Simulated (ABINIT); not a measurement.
# BaH2 (P6_3/mmc): G0W0 in ABINIT against the exchange cutoff, part 2 of 2

Aim: move the exchange cutoff of a G0W0 run on BaH2 (P6_3/mmc) over a wide range.

ABINIT 10.8.3; PBEsol and many-body steps on it, plane waves. Known limits of the many-body steps: not at the basis limit; no spin-orbit coupling; coarse k mesh.

So far. Step 2 (Screening, 3×3×2 mesh, 133 bands, screening to 130.6 eV): Local fields lower ε∞ by 10 %. On a Γ-centred mesh this coarse the value itself is usually too large, while a short band sum pulls it down.

### 5. 12.8 Ha

Level of this step: G0W0 on PBEsol, plane waves, norm-conserving pseudopotentials (ABINIT).

The self-energy is evaluated for the states that the input lists, and the levels follow from it, in one-shot runs by the linearised quasiparticle equation.

File run.abi:

```
acell 3*1.0 Angstrom
rprim 
  4.462025052349 0.000000000014 0.000000000000
  -2.231012526186 3.864227047650 0.000000000000
  0.000000000000 0.000000000000 6.055292590000
ntypat 2
znucl 56 1
natom 6
typat 1 1 2 2 2 2
xred 
  0.666666666667 0.333333333333 0.750000000000
  0.333333333333 0.666666666667 0.250000000000
  0.333333333333 0.666666666667 0.750000000000
  0.666666666667 0.333333333333 0.250000000000
  0.000000000000 0.000000000000 0.500000000000
  0.000000000000 0.000000000000 0.000000000000
pp_dirpath "pseudos"
pseudos "Ba.upf, H.upf"
ecut 32
ngkpt 3 3 2
nshiftk 1
shiftk 0 0 0
kptopt 1
chksymbreak 0
istwfk *1
occopt 1
irdwfk 1
optdriver 4
nband 133
gwcalctyp 0
ecutsigx 12.8
symsigma 1
nkptgw 2
kptgw 
  0.0000000000 0.0000000000 0.0000000000
  0.3333333333 0.3333333333 0.5000000000
bdgw 
  11 14
  11 14
ecuteps 4.8
irdscr 1
ppmodel 1
indata_prefix "in"
outdata_prefix "out"
tmpdata_prefix "tmp"
```

Command:

```bash
OMP_NUM_THREADS=1 mpirun -n 4 abinit run.abi > log
```

Log:

```text
.Version 10.8.3 of ABINIT. v10.8.2 released Aug 2026.

 Symmetries : space group P6_3/m m c (#194); Bravais hP (primitive hexag.)
[... echo of the input left out ...]
== DATASET  1 ==================================================================
-   mpi_nproc: 4, omp_nthreads: 1 (-1 if OMP is not activated)

--- !DatasetInfo
iteration_state: {dtset: 1, }
dimensions: {natom: 6, nkpt: 6, mband: 133, nsppol: 1, nspinor: 1, nspden: 1, mpw: 6126, }
cutoff_energies: {ecut:  32.0, pawecutdg:  -1.0, }
[...]
Band     E0 <VxcDFT>   SigX SigC(E0)      Z dSigC/dE  Sig(E)    E-E0       E
[...]
13   5.605  -8.695  -4.279  -3.601   0.814  -0.228  -8.031   0.664   6.268
       14   5.605  -8.695  -4.279  -3.601   0.814  -0.228  -8.031   0.664   6.268

== END DATASET(S) ==============================================================
================================================================================

 -outvars: echo values of variables after computation  --------
           etotal      0.0000000000E+00
            nband         133
             nkpt           6
          spgroup         194
 [... the other variables as echoed above ...]

 Calculation completed.
```

Run time: 22 s. Hardware: 4 MPI ranks of Intel Xeon Platinum 8259CL at 2.50GHz (Skylake/Cascade Lake), shared host; peak memory 1.2 GiB.

Numbers from this step:

```yaml
g0w0_gap_on_the_points_computed: 2.995 eV
starting_gap_on_the_mesh: 1.473 eV
k_of_the_valence_top: 0, 0, 0
k_of_the_conduction_bottom: 0.3333, 0.3333, 0.5
least_direct_g0w0_gap_on_the_computed_points: 4.308 eV
```

The gap on the mesh goes from 1.47 eV to 2.99 eV, a correction of +1.52 eV.

### 6. 22.4 Ha

Changes to run.abi since step 5:

```diff
@@ -30,3 +30,3 @@
 gwcalctyp 0
-ecutsigx 12.8
+ecutsigx 22.4
 symsigma 1
```

Log:

```text
.Version 10.8.3 of ABINIT. v10.8.2 released Aug 2026.

 Symmetries : space group P6_3/m m c (#194); Bravais hP (primitive hexag.)
[... echo of the input left out ...]
== DATASET  1 ==================================================================
-   mpi_nproc: 4, omp_nthreads: 1 (-1 if OMP is not activated)

--- !DatasetInfo
iteration_state: {dtset: 1, }
dimensions: {natom: 6, nkpt: 6, mband: 133, nsppol: 1, nspinor: 1, nspden: 1, mpw: 6126, }
cutoff_energies: {ecut:  32.0, pawecutdg:  -1.0, }
[...]
Band     E0 <VxcDFT>   SigX SigC(E0)      Z dSigC/dE  Sig(E)    E-E0       E
[...]
13   5.605  -8.695  -4.279  -3.601   0.814  -0.228  -8.031   0.663   6.268
       14   5.605  -8.695  -4.279  -3.601   0.814  -0.228  -8.031   0.663   6.268

== END DATASET(S) ==============================================================
================================================================================

 -outvars: echo values of variables after computation  --------
           etotal      0.0000000000E+00
            nband         133
             nkpt           6
          spgroup         194
 [... the other variables as echoed above ...]

 Calculation completed.
```

It took 20 s on 4 MPI ranks; peak memory 1.2 GiB; 80 s of CPU time.

Numbers from this step:

```
G0W0 gap on the points computed              : 2.996 eV
starting gap on the mesh                     : 1.473 eV
k of the valence top                         : 0, 0, 0
k of the conduction bottom                   : 0.3333, 0.3333, 0.5
least direct G0W0 gap on the computed points : 4.309 eV
```

Against the run before, the gap moves by +0.001 eV.

### 7. 32 Ha

Changes to run.abi since step 6:

```diff
@@ -30,3 +30,3 @@
 gwcalctyp 0
-ecutsigx 22.4
+ecutsigx 32
 symsigma 1
```

Log:

```text
.Version 10.8.3 of ABINIT. v10.8.2 released Aug 2026.

 Symmetries : space group P6_3/m m c (#194); Bravais hP (primitive hexag.)
[... echo of the input left out ...]
== DATASET  1 ==================================================================
-   mpi_nproc: 4, omp_nthreads: 1 (-1 if OMP is not activated)

--- !DatasetInfo
iteration_state: {dtset: 1, }
dimensions: {natom: 6, nkpt: 6, mband: 133, nsppol: 1, nspinor: 1, nspden: 1, mpw: 6126, }
cutoff_energies: {ecut:  32.0, pawecutdg:  -1.0, }
[...]
Band     E0 <VxcDFT>   SigX SigC(E0)      Z dSigC/dE  Sig(E)    E-E0       E
[...]
13   5.605  -8.695  -4.279  -3.601   0.814  -0.228  -8.031   0.663   6.268
       14   5.605  -8.695  -4.279  -3.601   0.814  -0.228  -8.031   0.663   6.268

== END DATASET(S) ==============================================================
================================================================================

 -outvars: echo values of variables after computation  --------
           etotal      0.0000000000E+00
            nband         133
             nkpt           6
          spgroup         194
 [... the other variables as echoed above ...]

 Calculation completed.
```

Elapsed: 27 s, on 4 MPI ranks; peak memory 1.3 GiB; 1.8 min of CPU time.

Numbers from this step:

```
G0W0 gap on the points computed              : 2.996 eV
starting gap on the mesh                     : 1.473 eV
k of the valence top                         : 0, 0, 0
k of the conduction bottom                   : 0.3333, 0.3333, 0.5
least direct G0W0 gap on the computed points : 4.309 eV
```

Against the run before, the gap moves by +0.000 eV.

### 8. Side by side

Times are wall times on 4 MPI ranks of Intel Xeon Platinum 8259CL at 2.50GHz (Skylake/Cascade Lake), shared host, good to a factor of about two. A run's time includes the screening step that it read.

| run | mesh | bands | screening cutoff (eV) | DFT gap (eV) | gap on the mesh (eV) | direct (eV) | ε∞ used | time |
| --- | --- | --- | --- | --- | --- | --- | --- | --- |
| 3.2 Ha | 3×3×2 | 133 | 130.6 | 1.473 | 2.962 | 4.293 | 5.84 | 70 s |
| 6.4 Ha | 3×3×2 | 133 | 130.6 | 1.473 | 2.990 | 4.301 | 5.84 | 81 s |
| 12.8 Ha | 3×3×2 | 133 | 130.6 | 1.473 | 2.995 | 4.308 | 5.84 | 80 s |
| 22.4 Ha | 3×3×2 | 133 | 130.6 | 1.473 | 2.996 | 4.309 | 5.84 | 78 s |
| 32 Ha | 3×3×2 | 133 | 130.6 | 1.473 | 2.996 | 4.309 | 5.84 | 85 s |

### 9. What came out

| Quantity | Value |
| --- | --- |
| 3.2 Ha | 2.962 eV |
| 6.4 Ha | 2.990 eV |
| 12.8 Ha | 2.995 eV |
| 22.4 Ha | 2.996 eV |
| 32 Ha | 2.996 eV |
| known limits | not at the basis limit; no spin-orbit coupling; coarse k mesh |

The setting moved: exchange cutoff. From 3.2 Ha to 32 Ha the gap moves by +0.03 eV. It holds to 0.03 eV from 6.4 Ha on. Bands and screening cutoff are coupled, so a series along one setting does not show full convergence. Below the screening cutoff the correlation part is cut too. Bands and cutoff are finite, so the gap is not at the basis limit. The miss can reach some tenths of an eV and take either sign; the mesh is an error of its own. In the G0W0 runs levels were corrected at 2 k points alone, so a gap called «on the mesh» is the least over those, and an edge elsewhere would be missed. The 3×3×2 mesh is coarse for this cell, which bears on the long-range parts of exchange and screening. The many-body steps are scalar-relativistic: spin-orbit coupling is not in them.

[Paths, hosts, dates, memory and timing lines, banners, echoed tables and standing remarks are left out of the program output.]

[Logs are printed without paths, hosts, clocks, repeated set-up lines and the standing remarks that a program may print on its own settings, such as how far it seeks lower states.]

[Runs of the session that timed out or met a known fault of the program may be left out.]

[Hosts, paths, dates, database ids (printed as entryN), source tags and the programs' standing remarks are cut or masked in the printed files.]

[G0W0 gaps are taken among the corrected bands and points alone; a level outside them can change the order at an edge.]

[Where the unnamed code stands beside ABINIT at settings called matched, ABINIT's density can come from a denser mesh and the files from another edition; pairs whose starting gaps differed by over 0.03 eV were left out, so agreement reads better than it is.]
